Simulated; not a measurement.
## The substitutional impurity P_Si in SiO2 (P3_121) at charge +1

How does the lattice of SiO2 (P3_121) respond to P_Si at charge +1, and which states lie at the filling edge? The model is a cell of 72 host atoms with 1 Si taken out and 1 P put in.

Main program and level: unnamed code; plane-wave PAW DFT, r2SCAN; relaxation and single points of a defect supercell at fixed charge in a uniform background.

**1. Set-up**

The cell holds 72 atoms: 23 Si, 48 O and 1 P. Its edges and angles: a = 9.842 Å, b = 9.842 Å, c = 10.833 Å, α = 90.0°, β = 90.0°, γ = 120.0°. It derives from SiO2 (space group P3_121). Nearest the centre at fractional (0.266, 0.266, 0.500): P10 at 0.00 Å, O9 at 1.61 Å, O14 at 1.61 Å, O16 at 1.62 Å, O4 at 1.62 Å, Si30 at 3.06 Å, Si38 at 3.06 Å, Si12 at 3.06 Å. The cell carries charge +1.

Known beforehand: the electronic dielectric constant, (2.49, 2.49, 2.52), and the static one, (4.64, 4.64, 4.86), computed on the host (DFPT, PBEsol, on the r2SCAN cell), and a cell off the functional's own equilibrium shifts the ionic part.

The cell's shortest repeat is 9.8 Å.

**2. Relaxing the atoms, r2SCAN**

Each atom starts 0.05 Å or so off its site in a random direction: a symmetric start keeps its symmetry, and would miss off-centre moves and Jahn–Teller distortions. Forces are taken at one point at (¼, ¼, ¼). The cell holds 1 electron fewer than the neutral one, with a uniform background that keeps it neutral on the whole.

qp1.relax/input.yaml

```yaml
crystal:
  lattice:
    - [9.84220413, 0.0, 0.0]
    - [-4.92110207, 8.52359881, 0.0]
    - [0.0, 0.0, 10.83306953]
  atoms:
    - { symbol: Si, position: [0.26551436, 0.26551436, 0.0] }
    - { symbol: Si, position: [0.0, 0.23448564, 0.33333333] }
    - { symbol: Si, position: [0.23448564, 0.0, 0.16666667] }
    - { symbol: O, position: [0.13451903, 0.2066065, 0.39229212] }
    - { symbol: O, position: [0.2933935, 0.42791253, 0.05895878] }
    - { symbol: O, position: [0.07208747, 0.36548097, 0.22562545] }
    - { symbol: O, position: [0.2066065, 0.13451903, 0.10770788] }
    - { symbol: O, position: [0.36548097, 0.07208747, 0.27437455] }
    - { symbol: O, position: [0.42791253, 0.2933935, 0.44104122] }
    - { symbol: P, position: [0.26551436, 0.26551436, 0.5] }
    - { symbol: Si, position: [0.0, 0.23448564, 0.83333333] }
    - { symbol: Si, position: [0.23448564, 0.0, 0.66666667] }
    - { symbol: O, position: [0.13451903, 0.2066065, 0.89229212] }
    - { symbol: O, position: [0.2933935, 0.42791253, 0.55895878] }
    - { symbol: O, position: [0.07208747, 0.36548097, 0.72562545] }
    - { symbol: O, position: [0.2066065, 0.13451903, 0.60770788] }
    - { symbol: O, position: [0.36548097, 0.07208747, 0.77437455] }
    - { symbol: O, position: [0.42791253, 0.2933935, 0.94104122] }
    - { symbol: Si, position: [0.26551436, 0.76551436, 0.0] }
    - { symbol: Si, position: [0.0, 0.73448564, 0.33333333] }
    - { symbol: Si, position: [0.23448564, 0.5, 0.16666667] }
    - { symbol: O, position: [0.13451903, 0.7066065, 0.39229212] }
    - { symbol: O, position: [0.2933935, 0.92791253, 0.05895878] }
    - { symbol: O, position: [0.07208747, 0.86548097, 0.22562545] }
    - { symbol: O, position: [0.2066065, 0.63451903, 0.10770788] }
    - { symbol: O, position: [0.36548097, 0.57208747, 0.27437455] }
    - { symbol: O, position: [0.42791253, 0.7933935, 0.44104122] }
    - { symbol: Si, position: [0.26551436, 0.76551436, 0.5] }
    - { symbol: Si, position: [0.0, 0.73448564, 0.83333333] }
    - { symbol: Si, position: [0.23448564, 0.5, 0.66666667] }
    - { symbol: O, position: [0.13451903, 0.7066065, 0.89229212] }
    - { symbol: O, position: [0.2933935, 0.92791253, 0.55895878] }
    - { symbol: O, position: [0.07208747, 0.86548097, 0.72562545] }
    - { symbol: O, position: [0.2066065, 0.63451903, 0.60770788] }
    - { symbol: O, position: [0.36548097, 0.57208747, 0.77437455] }
    - { symbol: O, position: [0.42791253, 0.7933935, 0.94104122] }
    - { symbol: Si, position: [0.76551436, 0.26551436, 0.0] }
    - { symbol: Si, position: [0.5, 0.23448564, 0.33333333] }
    - { symbol: Si, position: [0.73448564, 0.0, 0.16666667] }
    - { symbol: O, position: [0.63451903, 0.2066065, 0.39229212] }
    - { symbol: O, position: [0.7933935, 0.42791253, 0.05895878] }
    - { symbol: O, position: [0.57208747, 0.36548097, 0.22562545] }
    - { symbol: O, position: [0.7066065, 0.13451903, 0.10770788] }
    - { symbol: O, position: [0.86548097, 0.07208747, 0.27437455] }
    - { symbol: O, position: [0.92791253, 0.2933935, 0.44104122] }
    - { symbol: Si, position: [0.76551436, 0.26551436, 0.5] }
    - { symbol: Si, position: [0.5, 0.23448564, 0.83333333] }
    - { symbol: Si, position: [0.73448564, 0.0, 0.66666667] }
    - { symbol: O, position: [0.63451903, 0.2066065, 0.89229212] }
    - { symbol: O, position: [0.7933935, 0.42791253, 0.55895878] }
    - { symbol: O, position: [0.57208747, 0.36548097, 0.72562545] }
    - { symbol: O, position: [0.7066065, 0.13451903, 0.60770788] }
    - { symbol: O, position: [0.86548097, 0.07208747, 0.77437455] }
    - { symbol: O, position: [0.92791253, 0.2933935, 0.94104122] }
    - { symbol: Si, position: [0.76551436, 0.76551436, 0.0] }
    - { symbol: Si, position: [0.5, 0.73448564, 0.33333333] }
    - { symbol: Si, position: [0.73448564, 0.5, 0.16666667] }
    - { symbol: O, position: [0.63451903, 0.7066065, 0.39229212] }
    - { symbol: O, position: [0.7933935, 0.92791253, 0.05895878] }
    - { symbol: O, position: [0.57208747, 0.86548097, 0.22562545] }
    - { symbol: O, position: [0.7066065, 0.63451903, 0.10770788] }
    - { symbol: O, position: [0.86548097, 0.57208747, 0.27437455] }
    - { symbol: O, position: [0.92791253, 0.7933935, 0.44104122] }
    - { symbol: Si, position: [0.76551436, 0.76551436, 0.5] }
    - { symbol: Si, position: [0.5, 0.73448564, 0.83333333] }
    - { symbol: Si, position: [0.73448564, 0.5, 0.66666667] }
    - { symbol: O, position: [0.63451903, 0.7066065, 0.89229212] }
    - { symbol: O, position: [0.7933935, 0.92791253, 0.55895878] }
    - { symbol: O, position: [0.57208747, 0.86548097, 0.72562545] }
    - { symbol: O, position: [0.7066065, 0.63451903, 0.60770788] }
    - { symbol: O, position: [0.86548097, 0.57208747, 0.77437455] }
    - { symbol: O, position: [0.92791253, 0.7933935, 0.94104122] }
  host:
    repeats: [2, 2, 2]
    atoms:
      - { symbol: Si, position: [0.53102872, 0.53102872, 0.0] }
      - { symbol: Si, position: [0.0, 0.46897128, 0.66666667] }
      # ... 7 more atoms of the perfect host
total_charge: 1
basis:
  ecutwfc: 500
  xc_grid: 2
hamiltonian:
  xc: r2scan
  pseudopotentials: { kind: paw, paw: { folder: soft_1 } }
kpoints:
  mp_grid: { grid: [1, 1, 1], shift: [0.25, 0.25, 0.25] }
scf:
  occupations: { method: fixed }
  max_iter: 100
output:
  forces: true
  charged_corrections:
    epsilon: [2.49, 2.49, 2.52]
    static_epsilon: [4.64, 4.64, 4.86]
    defect_position: [0.265514, 0.265514, 0.5]
relax:
  f_tol: 0.02
  max_steps: 80
  random_displacement: { amplitude: 0.05, seed: 8798 }
checkpoint:
  write: "../qp1.relax.run"
  compress: false
  write_wavefunctions: true
  write_every: 100000
```

Started as:

```console
$ dft run input.yaml --threads 4 --pin off --max-ram 15073MiB --backend cpu --events-out ev --progress --plain --runs-dir out
```

Numbers of over 12 decimals in the logs are rounded to 6 here.

Output:

```text
[... repeated set-up lines and file paths are left out, and long positions are rounded to six places ...]
Engine: dft, aarch64-unknown-linux-gnu
Pseudopotentials: kind: paw
Pseudopotential: Si, paw, valence charge 4, recommended cutoff 500 eV (meta_gga), soft_1/Si.paw
Pseudopotential: O, paw, valence charge 6, recommended cutoff 500 eV (meta_gga), soft_1/O.paw
Pseudopotential: P, paw, valence charge 5, recommended cutoff 500 eV (meta_gga), soft_1/P.paw
Functional definition: r2SCAN
  parameter k0 = 0.174
  parameter k1 = 0.065
  parameter a1 = 4.9479
  exchange = r2scan_x(k0 = k0, k1 = k1, a1 = a1)
  correlation = r2scan_c
Crystal: 72 atoms, lattice volume = 908.797 Å³
Basis set: ecut = 500 eV, 23025 PW (Γ), exchange–correlation on 144×144×160 points (8 copies of the dense FFT grid, shifted against one another)
Bands: 264, of which v1, the nominal top of the filled ones, is band 192 counted from 1 (191 counted from 0)
Symmetry: 1 space group operations
k-points: 1
Non-local potential: Si, projectors of the file, l = 0: 2, l = 1: 2, l = 2: 1
Non-local potential: O, projectors of the file, l = 0: 2, l = 1: 2, l = 2: 1
Non-local potential: P, projectors of the file, l = 0: 2, l = 1: 2, l = 2: 1
PAW form: soft (Blöchl's): semilocal exchange-correlation on the pseudo side does not see the compensation charge
PAW frozen core: Si, regenerated for the run's functional (the file was generated under x = pbe(κ = 0.804, μ = 0.219515), c = pbe(β = 0.066725))
PAW frozen core: O, regenerated for the run's functional (the file was generated under x = pbe(κ = 0.804, μ = 0.219515), c = pbe(β = 0.066725))
PAW frozen core: P, regenerated for the run's functional (the file was generated under x = pbe(κ = 0.804, μ = 0.219515), c = pbe(β = 0.066725))
PAW one-centre angular grid: Si, 302 points (default); XC on 160 Gauss nodes
PAW one-centre angular grid: O, 302 points (default); XC on 160 Gauss nodes
PAW one-centre angular grid: P, 302 points (default); XC on 160 Gauss nodes
Initial density: superposition of atomic densities (chi_scale 0.1, normalization cell, long waves kept (reshape's long-wave potential 0.04 eV rms))
Initial wavefunctions: pseudopotential atomic-orbital guess
Functional: x = r2scan, c = r2scan; τ floored in thin density (d = 2e-4 eV/Å³)
SCF iter   1: F=—  HF=-42875.334412 eV  |F-HF|=—  |Δ(HF+E_count)|=         —  Δρ=1.36e-1  dr2=1.56e2  dr2_τ=1.68e1  ethr=3.10e-3  ⟨swp⟩=5.0  Hψ=868  notcnv=0  defer=67
preconditioner: auto → Resta (q_TF=auto, 2.363 Å⁻¹)  ε∞=2.6  [insulator: Δε(μ)=8.256 eV  Ē_g=19.290 eV  n_scr=212 (ndim 8)  ℏωp=24.1 eV  f_vac=0.005  ε∞_Penn≈2.6]
SCF iter   2: F=—  HF=-42837.608581 eV  |F-HF|=—  |Δ(HF+E_count)|=    3.77e1  Δρ=4.49e-2  dr2=9.45e0  dr2_τ=3.16e0  ethr=3.10e-3  ⟨swp⟩=4.0  Hψ=626  notcnv=0  defer=69
SCF iter   3: F=—  HF=-42840.464982 eV  |F-HF|=—  |Δ(HF+E_count)|=    2.86e0  Δρ=2.23e-2  dr2=2.56e0  dr2_τ=1.79e-1  ethr=2.46e-3  ⟨swp⟩=3.0  Hψ=282  notcnv=0  defer=69
SCF iter   4: F=—  HF=-42840.878709 eV  |F-HF|=—  |Δ(HF+E_count)|=   4.14e-1  Δρ=2.57e-3  dr2=3.98e-2  dr2_τ=5.99e-3  ethr=6.67e-4  ⟨swp⟩=5.0  Hψ=396  notcnv=0  defer=70
SCF iter   5: F=—  HF=-42840.887714 eV  |F-HF|=—  |Δ(HF+E_count)|=   9.00e-3  Δρ=1.44e-3  dr2=1.32e-2  dr2_τ=1.75e-3  ethr=1.04e-5  ⟨swp⟩=3.0  Hψ=490  notcnv=0  defer=70
SCF iter   6: F=—  HF=-42840.886571 eV  |F-HF|=—  |Δ(HF+E_count)|=   1.14e-3  Δρ=2.43e-4  dr2=4.78e-4  dr2_τ=5.03e-5  ethr=3.44e-6  ⟨swp⟩=3.0  Hψ=387  notcnv=0  defer=70
SCF iter   7: F=—  HF=-42840.887652 eV  |F-HF|=—  |Δ(HF+E_count)|=   1.08e-3  Δρ=8.00e-5  dr2=4.10e-5  dr2_τ=5.31e-6  ethr=1.24e-7  ⟨swp⟩=2.0  Hψ=456  notcnv=0  defer=69
SCF iter   8: F=-42840.887662 eV  HF=-42840.887664 eV  |F-HF|=2.21e-6  |Δ(HF+E_count)|=   1.20e-5  Δρ=3.27e-5  dr2=6.73e-6  dr2_τ=9.02e-7  ethr=2.60e-9  ⟨swp⟩=5.0  Hψ=985  notcnv=0
SCF 1 converged in 8 iterations: F = -42840.887662 eV  dr2 = 6.73e-6
  greatest PAW one-centre occupation: 0.874 electrons in one spin orbital (limit 2), on the O atom at site 51 (counted from 0), in its partial waves of l = 0
relax step   1: F+E_penalty+E_count = -42840.88766192 eV  Δ(F+E_penalty+E_count) = +0.000e0 eV  max|allowed force component| = 5.584e0 eV/Å  Δτ_max = 0.0000 Å  (8 SCF iters, dr2 threshold 1.00e-5 eV, accepted)
[... the SCF cycles and remarks between the steps are left out from here to the last step ...]
relax step   2: F+E_penalty+E_count = -42843.31052721 eV  Δ(F+E_penalty+E_count) = -2.423e0 eV  max|allowed force component| = 3.418e0 eV/Å  Δτ_max = 0.0550 Å  (6 SCF iters, dr2 threshold 1.00e-4 eV, accepted)
relax step   3: F+E_penalty+E_count = -42844.92082819 eV  Δ(F+E_penalty+E_count) = -1.610e0 eV  max|allowed force component| = 1.060e0 eV/Å  Δτ_max = 0.2000 Å  (7 SCF iters, dr2 threshold 1.00e-4 eV, accepted)
relax step   4: F+E_penalty+E_count = -42845.07933013 eV  Δ(F+E_penalty+E_count) = -1.585e-1 eV  max|allowed force component| = 1.879e-1 eV/Å  Δτ_max = 0.0819 Å  (6 SCF iters, dr2 threshold 1.00e-4 eV, accepted)
relax step   5: F+E_penalty+E_count = -42845.08337214 eV  Δ(F+E_penalty+E_count) = -4.042e-3 eV  max|allowed force component| = 7.104e-2 eV/Å  Δτ_max = 0.0079 Å  (5 SCF iters, dr2 threshold 2.21e-6 eV, accepted)
relax step   6: F+E_penalty+E_count = -42845.08572639 eV  Δ(F+E_penalty+E_count) = -2.354e-3 eV  max|allowed force component| = 2.548e-2 eV/Å  Δτ_max = 0.0223 Å  (8 SCF iters, accepted)
SCF iter   1: F=—  HF=-42845.083823 eV  |F-HF|=—  |Δ(HF+E_count)|=         —  Δρ=5.89e-4  dr2=2.00e-3  dr2_τ=2.50e-2  ethr=4.98e-6  ⟨swp⟩=5.0  Hψ=669  notcnv=0  defer=70
SCF iter   2: F=—  HF=-42845.085432 eV  |F-HF|=—  |Δ(HF+E_count)|=   1.61e-3  Δρ=3.38e-4  dr2=6.85e-4  dr2_τ=3.51e-5  ethr=5.20e-7  ⟨swp⟩=2.0  Hψ=466  notcnv=0  defer=70
SCF iter   3: F=—  HF=-42845.085316 eV  |F-HF|=—  |Δ(HF+E_count)|=   1.16e-4  Δρ=9.95e-5  dr2=5.15e-5  dr2_τ=7.48e-6  ethr=1.78e-7  ⟨swp⟩=2.0  Hψ=388  notcnv=0  defer=70
SCF iter   4: F=—  HF=-42845.086063 eV  |F-HF|=—  |Δ(HF+E_count)|=   7.47e-4  Δρ=3.70e-5  dr2=5.40e-6  dr2_τ=5.24e-7  ethr=1.34e-8  ⟨swp⟩=3.0  Hψ=452  notcnv=0  defer=68
SCF iter   5: F=—  HF=-42845.086068 eV  |F-HF|=—  |Δ(HF+E_count)|=   5.07e-6  Δρ=1.18e-5  dr2=9.85e-7  dr2_τ=1.22e-7  ethr=1.41e-9  ⟨swp⟩=2.0  Hψ=388  notcnv=0  defer=68
SCF iter   6: F=-42845.086068 eV  HF=-42845.086068 eV  |F-HF|=1.83e-9  |Δ(HF+E_count)|=   1.43e-7  Δρ=2.16e-6  dr2=3.15e-8  dr2_τ=1.64e-9  ethr=2.60e-11  ⟨swp⟩=4.0  Hψ=1129  notcnv=0
SCF 7 converged in 6 iterations: F = -42845.086068 eV  dr2 = 3.15e-8
relax step   7: F+E_penalty+E_count = -42845.08606783 eV  Δ(F+E_penalty+E_count) = -3.414e-4 eV  max|allowed force component| = 1.429e-2 eV/Å  Δτ_max = 0.0093 Å  (6 SCF iters, accepted)
NSCF: frozen V_eff on 1 k-points
the band table was solved once a step of the walk had ended and its energy, with any forces and stress, was formed, with the checks that follow a solve (1418 applications of the Hamiltonian). They found nothing against the state; [...]
iter 1 solved again at ethr=8.17e-12 eV; its pass at ethr=3.10e-3 eV (dr2=3.14e-8 eV) is discarded
SCF iter   1: F=—  HF=-42845.086068 eV  |F-HF|=—  |Δ(HF+E_count)|=         —  Δρ=2.16e-6  dr2=3.14e-8  dr2_τ=1.64e-9  ethr=8.17e-12  ⟨swp⟩=1.0  Hψ=734  notcnv=0
SCF iter   2: F=-42845.086068 eV  HF=-42845.086068 eV  |F-HF|=1.52e-9  |Δ(HF+E_count)|=   2.52e-9  Δρ=1.05e-6  dr2=8.32e-9  dr2_τ=3.29e-10  ethr=8.17e-12  ⟨swp⟩=4.0  Hψ=702  notcnv=0
SCF 8 converged in 2 iterations: F = -42845.086068 eV  dr2 = 8.32e-9
NSCF: frozen V_eff on 1 k-points
the band table was solved once a step of the walk had ended and its energy, with any forces and stress, was formed, with the checks that follow a solve (934 applications of the Hamiltonian). They found nothing against the state; [...]
SCF converged after 2 iterations
Free energy (F): -42845.086068 eV
Harris-Foulkes:  -42845.086068 eV  (|F-HF|=1.52e-9)
Internal energy: -42845.086068 eV  (E = F + TS)
E sigma→0 (E₀):  -42845.086068 eV
Fermi energy:    2.058984 eV
--- Per-component energies (eV) ---
  E_band       = -1976.566488
  E_kinetic    = 9418.807348
  E_local      = -23608.344768  (includes V_loc(G=0)·N_el)
  E_nonlocal   = 2994.846441
  E_hartree    = 8664.360416
  E_xc         = -4727.731033
  E_vxc        = -6225.156868  (∫ρ·V_xc dr)
  E_paw        = -20450.862686  (= ΣΔE_a)
  E_vpaw       = -2275.270601  (= ΣTr[D̂ρ^β])
  E_aug_tail   = 0.013643  (compensation charges beyond the density's cutoff)
  E_vtau       = 389.817409  (kinetic-family band-sum trace: ∫τ·v_τ [+ j·A + Jᵃ·Aᵃ] dr)
  E_ewald      = -15132.793451
  E_core_change = -3.381978  (= ΣΔE_core)
  E_smearing   = -0.000000  (= −TS)
  E_closure    = -0.000000  (closes the sum)
  E_deformation_potential = 11.841521  (in the stress; not in F)
  Σ components = -42845.086068   (vs F -42845.086068, Δ=0.00e0)
--- Forces (eV/Å), atoms counted from 1 ---
  atom   1  Si    -0.00042734     0.00041419    -0.00022497
  atom   2  Si    -0.00018950     0.00249827    -0.00043191
  [... 1 atom left out ...]
  atom   4  O     -0.00444623    -0.00047495    -0.00305056
  [... 4 atoms left out ...]
  atom   9  O     -0.00513792    -0.00261042     0.00339228
  atom  10  P      0.00915517     0.01424759    -0.00035353
  [... 1 atom left out ...]
  atom  12  Si     0.00222126     0.00050768     0.00113028
  [... 1 atom left out ...]
  atom  14  O     -0.00060824    -0.00676160    -0.00346048
  [... 1 atom left out ...]
  atom  16  O      0.00300099    -0.00444990     0.00322574
  [... 13 atoms left out ...]
  atom  30  Si    -0.00333098    -0.00132531     0.00028124
  [... 1 atom left out ...]
  atom  32  O      0.00068706    -0.00141613     0.00132947
  [... 5 atoms left out ...]
  atom  38  Si     0.00087257    -0.00282936    -0.00095687
  [... 34 atoms left out ...]
  max |Σ_I F_I| component: 6.99e-4 eV/Å
--- Charged-cell corrections in eV (Makov–Payne, q = +1.000 e, ε = [4.640, 4.640, 4.860]) ---
  F (periodic)     = -42845.086068  (uncorrected; the corrections below are reported, never added to it)
  E_corr1          = +0.447975  (monopole, q²α_M/2ε̄L, of the cell on which ε is isotropic)
  F Makov-Payne    = -42844.638093  (F + E_corr1; no measured alignment; for a localised charge, not one spread in a band: unchecked)
  no potential alignment in this run, which stands beside a crystal: run the host's input off dft write-host-input, and read the two finished runs by dft place-levels (neither reads a slab, a wire or a sheet, whose cell leaves a vacuum)
--- Band table (eV) ---
  k-point 0: bands = ["-20.5249", "-18.4986", "-18.4619", "-18.4384", [... 256 left out ...] "14.8514", "14.9516", "14.9763", "15.0763"]
--- Relaxed structure (7 steps of the walk, 7 accepted, 0 SCFs on fresh bases) ---
  F+E_penalty+E_count = -42845.08606783 eV   max|allowed force component| = 1.429e-2 eV/Å
  atoms:
    - { symbol: Si, position: [0.264440, 0.264085, -0.000332] }
    - { symbol: Si, position: [-0.004019, 0.235093, 0.333332] }
    [... 1 atom left out ...]
    - { symbol: O, position: [0.132489, 0.205951, 0.400420] }
    [... 4 atoms left out ...]
    - { symbol: O, position: [0.413244, 0.289715, 0.440219] }
    - { symbol: P, position: [0.259885, 0.259669, 0.499598] }
    [... 1 atom left out ...]
    - { symbol: Si, position: [0.235313, -0.004160, 0.665886] }
    [... 1 atom left out ...]
    - { symbol: O, position: [0.290168, 0.413117, 0.558967] }
    [... 1 atom left out ...]
    - { symbol: O, position: [0.206071, 0.132281, 0.598797] }
    [... 13 atoms left out ...]
    - { symbol: Si, position: [0.233122, 0.495717, 0.667938] }
    [... 1 atom left out ...]
    - { symbol: O, position: [0.290741, 0.922489, 0.558404] }
    [... 5 atoms left out ...]
    - { symbol: Si, position: [0.495855, 0.232615, 0.331307] }
    [... 34 atoms left out ...]
```

Elapsed: 2 min, on 4 threads of Arm Neoverse V2, shared host; peak memory 2.1 GiB; 7.9 min of CPU time.

Step by step:

| step | energy less that of the first step (eV) | largest force component (eV/Å) |
| --- | --- | --- |
| 1 | 0.0000 | 5.5840 |
| 2 | -2.4229 | 3.4176 |
| 3 | -4.0332 | 1.0596 |
| 4 | -4.1917 | 0.1879 |
| 5 | -4.1957 | 0.0710 |
| 6 | -4.1981 | 0.0255 |
| 7 | -4.1984 | 0.0143 |

The atoms that moved most (Å, from the sites as typed, ahead of the random displacement, the mean shift of all atoms taken out):

| atom | dx | dy | dz | length |
| --- | --- | --- | --- | --- |
| O9 | -0.127 | -0.028 | -0.005 | 0.131 |
| O14 | 0.040 | -0.123 | 0.004 | 0.129 |
| O40 | -0.089 | 0.019 | 0.078 | 0.120 |
| O34 | 0.063 | -0.066 | -0.077 | 0.119 |
| O4 | -0.018 | -0.003 | 0.092 | 0.094 |
| O16 | 0.005 | -0.016 | -0.092 | 0.094 |
| O17 | -0.011 | 0.053 | -0.049 | 0.073 |
| O6 | 0.050 | 0.017 | 0.048 | 0.071 |

The largest force component ends at 0.0143 eV/Å, within the tolerance of 0.02 eV/Å. The energy fell by 4.20 eV, counted from the randomly displaced start.

Neighbours of P10 at the end:

| atom | distance (Å) |
| --- | --- |
| O9 | 1.527 |
| O14 | 1.527 |
| O4 | 1.531 |
| O16 | 1.531 |
| Si30 | 3.067 |
| Si38 | 3.067 |
| Si12 | 3.069 |
| Si2 | 3.069 |

(Continued in part 2 of 2.)

[Logs are printed without paths, hosts, clocks, repeated set-up lines and the standing remarks that a program may print on its own settings, such as how far it seeks lower states.]

[Hosts, paths, dates, database ids (printed as entryN), source tags and the programs' standing remarks are cut or masked in the printed files.]

[A defect's name tells the site on which it was built; relaxed atoms can leave that site.]

[For some hosts the program warned that the k-mesh of the response run may be too coarse for force constants and the static dielectric constant; such warnings are not shown here.]
